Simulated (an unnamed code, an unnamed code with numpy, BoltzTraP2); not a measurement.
**RbLuS2: gap and masses at several levels of theory**

Aim: how much do the gap and the masses of RbLuS2 depend on the level of theory, and what does each level cost?

Calculated with the unnamed code; DFT PBEsol, scalar-relativistic, plane waves, PAW, in the first sound run; inputs show where later runs differ.

Report form: the programs' logs are mostly left out.

### Step 1. Starting point

Symmetry: R-3m, No. 166, trigonal system. Conventional cell: a = 3.991 Å, b = 3.991 Å, c = 22.838 Å, α = 90.00°, β = 90.00°, γ = 120.00°. Nearest to Rb lie 6 S at 3.29 Å. Lu has 6 S at 2.72 Å nearest. S has 3 Lu at 2.72 Å and 3 Rb at 3.29 Å nearest. Farther neighbours and most contacts between anions are not listed.

Coordinates:

```cif
data_structure
_symmetry_space_group_name_H-M 'P 1'
_symmetry_Int_Tables_number 1
_cell_length_a 7.9537
_cell_length_b 7.9537
_cell_length_c 7.9537
_cell_angle_alpha 29.060
_cell_angle_beta 29.060
_cell_angle_gamma 29.060
_cell_volume 105.01
loop_
_atom_site_label
_atom_site_type_symbol
_atom_site_fract_x
_atom_site_fract_y
_atom_site_fract_z
_atom_site_occupancy
Rb1 Rb 0.00000 0.00000 0.00000 1
Lu2 Lu 0.50000 0.50000 0.50000 1
S3 S 0.23030 0.23030 0.23030 1
S4 S 0.76970 0.76970 0.76970 1
```

### Step 2. The cell as tabulated

The cell keeps its given size, so that the results do not carry the functional's error in volume. The ions relax in it.

Input file input.yaml:

```yaml
crystal:
  lattice:
    - [1.9955, 1.152102, 7.612667]
    - [-1.9955, 1.152102, 7.612667]
    - [0.0, -2.304205, 7.612667]
  atoms:
    - { symbol: Rb, position: [1.0, 0.0, 0.0] }
    - { symbol: Lu, position: [0.5, 0.5, 0.5] }
    - { symbol: S, position: [0.2303, 0.2303, 0.2303] }
    - { symbol: S, position: [0.7697, 0.7697, 0.7697] }
kpoints:
  mp_grid: { grid: [9, 9, 9] }
hamiltonian:
  xc: pbesol
scf:
  occupations: { method: gaussian, width: 0.02 }
output:
  forces: true
  stress: true
  eigenvalues: true
  populations: true
relax:
  adjacent_minimum: "off"
  f_tol: 0.001
  max_steps: 60
```

Started as:

```sh
> dft run input.yaml --threads 2 --pin off --max-ram 5120MiB --backend cpu --events-out ev --progress --plain --runs-dir out
```

It took 31 s on 2 threads of Intel Xeon Platinum 8259CL at 2.50GHz (Skylake/Cascade Lake), shared host; peak memory 0.6 GiB; 61 s of CPU time.

Step by step:

| step | energy less that of the first step (eV) | largest force component (eV/Å) |
| --- | --- | --- |
| 1 | 0.0000 | 0.1990 |
| 2 | 0.0005 | 0.2096 |
| 3 | -0.0047 | 0.0014 |
| 4 | -0.0047 | 0.0014 |
| 5 | -0.0047 | 0.0000 |

Relaxation step 2 was tried and not accepted.

The run keeps the 12 symmetry operations that it works with, so distortions that break them were not tested.

The atoms that moved most (Å):

| atom | dx | dy | dz | length |
| --- | --- | --- | --- | --- |
| S4 | 0.000 | 0.000 | 0.023 | 0.023 |
| S3 | 0.000 | 0.000 | -0.023 | 0.023 |

Numbers from this step:

* free energy: -19605.6657 eV
* pressure: -1.717 GPa
* energy per atom: -4901.4164 eV
* volume per atom: 26.25 Å³
* VBM k: 0, 0, 0
* CBM k: 0.1111, -0.4444, -0.4444
* gap on the ground-state mesh: 2.228 eV
* direct gap on the ground-state mesh: 2.960 eV

From the first step to the last the energy fell by 0.005 eV, and the largest move was 0.023 Å (S4 and 1 other atom alike).

### Step 3. Curvature at the band edges

Central differences along 13 directions give the curvature at each extremum. Two step lengths are used, which the caption names.

Input file input.yaml:

```yaml
crystal:
  lattice:
    - [1.9954998884, 1.1521022311, 7.6126670252]
    - [-1.9954998884, 1.1521022311, 7.6126670252]
    - [0.0, -2.3042049622, 7.6126669496]
  atoms:
    - { symbol: Rb, position: [1.0, 0.0, 0.0] }
    - { symbol: Lu, position: [0.5, 0.5, 0.5] }
    - { symbol: S, position: [0.2292711957, 0.2292711957, 0.2292711957] }
    - { symbol: S, position: [0.7707288043, 0.7707288043, 0.7707288043] }
kpoints:
  mp_grid: { grid: [9, 9, 9] }
hamiltonian:
  xc: pbesol
scf:
  occupations: { method: gaussian, width: 0.01 }
  n_extra_bands: 10
output:
  eigenvalues: true
  eigenstates:
    kpoints:
      - [0.0, -0.5, -0.5]
      - [0.002540749, -0.502540749, -0.5]
      - [0.001466902, -0.498533098, -0.502933805]
      - [0.009692749, -0.490307251, -0.490307251]
      - [0.002833838, -0.500759325, -0.502074513]
      - [0.000759325, -0.502833838, -0.497925487]
      - [0.008650389, -0.494942773, -0.493146192]
      - [-0.005057227, -0.508650389, -0.506853808]
      [... 151 more points cut here ...]
checkpoint:
  read: start.run
  write: ck
  compress: false
  write_wavefunctions: false
  write_every: 100000
```

Wall time 16 s (2 threads); peak memory 0.58 GiB; 31 s of CPU time.

Numbers from this step:

```
free energy                     : -19605.6658 eV
gap                             : 2.197 eV
least direct gap at the extrema : 2.989 eV
```

Principal masses from central differences at 0.008 and 0.03 1/Å; none where several bands meet, where no mass tensor could be fitted or where the gap at the point is too small for a parabola. Band extrema:

| band | point | k1 | k2 | k3 | valleys in the zone | degeneracy | E - E_VBM (eV) | direct gap there (eV) | m1 (m_e) | m2 (m_e) | m3 (m_e) | DOS mass of one valley (m_e) | conductivity mass (m_e) | non-parabolicity (1/eV) |
| --- | --- | --- | --- | --- | --- | --- | --- | --- | --- | --- | --- | --- | --- | --- |
| conduction | F | 0 | -0.5 | -0.5 | 3 | 1 | 2.197 | 2.989 | 0.294 | 0.496 | 1.73 | 0.632 | 0.5 | - |
| conduction | Γ | 0 | 0 | 0 | 1 | 1 | 3.038 | 3.038 | 0.27 | 0.388 | 0.388 | 0.344 | 0.338 | - |
| valence | Γ | 0 | 0 | 0 | 1 | 2 | 0 | 3.038 | - | - | - | - | - | - |

The refined gap is 2.197 eV, 31 meV under the value on the ground-state mesh, which misses an extremum. Spin–orbit coupling is left out, and with these heavy atoms it can move the edges and change the masses.

### Step 4. Ground state, r2SCAN

The same cell under r2SCAN, with the cutoff that its files recommend.

This step: DFT r2SCAN, scalar-relativistic, plane waves, PAW (unnamed code).

input.yaml, the sections that differ from step 3:

```yaml
hamiltonian:
  xc: r2scan
scf:
  occupations: { method: gaussian, width: 0.01 }
output:
  forces: true
  stress: true
  eigenvalues: true
  populations: true
  write_density: true
  write_potential: true
  elf: true
  volumetric_format: npy
# crystal, kpoints: as in step 3
# checkpoint: removed
```

Wall time 20 s (2 threads); peak memory 0.86 GiB.

Numbers from this step:

- free energy: -19841.7674 eV
- pressure: -0.08092 GPa
- energy per atom: -4960.4419 eV
- gap on the ground-state mesh: 2.740 eV
- direct gap on the ground-state mesh: 3.474 eV

At this level the gap is 2.74 eV on the k-mesh of the self-consistent run, which can miss the band edges.

### Step 5. Effective masses, r2SCAN

Input file input.yaml:

```yaml
crystal:
  lattice:
    - [1.9954998884, 1.1521022312, 7.6126670252]
    - [-1.9954998884, 1.1521022312, 7.6126670252]
    - [0.0, -2.3042049621, 7.6126669496]
  atoms:
    - { symbol: Rb, position: [1.0, 0.0, 0.0] }
    - { symbol: Lu, position: [0.5, 0.5, 0.5] }
    - { symbol: S, position: [0.2292711957, 0.2292711957, 0.2292711957] }
    - { symbol: S, position: [0.7707288043, 0.7707288043, 0.7707288043] }
kpoints:
  mp_grid: { grid: [9, 9, 9] }
hamiltonian:
  xc: r2scan
scf:
  occupations: { method: gaussian, width: 0.01 }
  n_extra_bands: 10
output:
  eigenvalues: true
  eigenstates:
    kpoints:
      - [0.0, -0.5, -0.5]
      - [0.002540749, -0.502540749, -0.5]
      - [0.001466902, -0.498533098, -0.502933805]
      - [0.009692749, -0.490307251, -0.490307251]
      - [0.002833838, -0.500759325, -0.502074513]
      - [0.000759325, -0.502833838, -0.497925487]
      - [0.008650389, -0.494942773, -0.493146192]
      - [-0.005057227, -0.508650389, -0.506853808]
      [... 98 more points cut here ...]
checkpoint:
  read: start.run
  write: ck
  compress: false
  write_wavefunctions: false
  write_every: 100000
```

Elapsed: 22 s, on 2 threads; peak memory 0.8 GiB; 43 s of CPU time.

This step gave:

```
gap                             : 2.708 eV
least direct gap at the extrema : 3.502 eV
```

Principal masses from central differences at 0.008 and 0.03 1/Å; none where several bands meet, where no mass tensor could be fitted or where the gap at the point is too small for a parabola. Band extrema:

| band | point | k1 | k2 | k3 | valleys in the zone | degeneracy | E - E_VBM (eV) | direct gap there (eV) | m1 (m_e) | m2 (m_e) | m3 (m_e) | DOS mass of one valley (m_e) | conductivity mass (m_e) | non-parabolicity (1/eV) |
| --- | --- | --- | --- | --- | --- | --- | --- | --- | --- | --- | --- | --- | --- | --- |
| conduction | F | 0 | -0.5 | -0.5 | 3 | 1 | 2.708 | 3.502 | 0.306 | 0.493 | 1.63 | 0.627 | 0.508 | - |
| valence | Γ | 0 | 0 | 0 | 1 | 2 | 0 | 3.71 | - | - | - | - | - | - |

The gap goes from 2.20 eV at the first level to 2.71 eV.

### Step 6. The levels side by side

This step: a comparison of the levels above (unnamed code with numpy post-processing).

Conductivity masses. Electrons: from the curvature at the edge. Holes: thermal values at 300 K, over all valleys and branches. CPU times add up the ground-state, band and mass runs of each level on shared hosts; where the first level's ground state is a relaxation, they do not compare like with like.

| level | gap (eV) | VBM | CBM | electron conductivity mass (mₑ) | hole conductivity mass (mₑ) | CPU (s) |
| --- | --- | --- | --- | --- | --- | --- |
| PBEsol, PAW | 2.197 | Γ | F | 0.5 | 0.798 | 161 |
| r2SCAN, PAW | 2.708 | Γ | F | 0.508 | 0.846 | 217 |

### Step 7. What came out

| Item | Value |
| --- | --- |
| PBEsol, PAW | gap 2.20 eV, Γ to F, electron conductivity mass 0.5 mₑ |
| r2SCAN, PAW | gap 2.71 eV, Γ to F, electron conductivity mass 0.508 mₑ |

The electron mass moves less than the gap (0.5 to 0.51 mₑ), so the choice among these levels matters little for it. Every level here is semilocal, and such functionals tend to give gaps that are too small, so their spread is no measure of the error. All levels share one cell, so the differences come from the level of theory, with the cutoffs and files that go with it.

[Launcher and loader lines and one remark on files are left out of these logs.]

[Logs are printed without paths, hosts, clocks, repeated set-up lines and the standing remarks that a program may print on its own settings, such as how far it seeks lower states.]

[Hosts, paths, dates, database ids (printed as entryN), source tags and the programs' standing remarks are cut or masked in the printed files.]
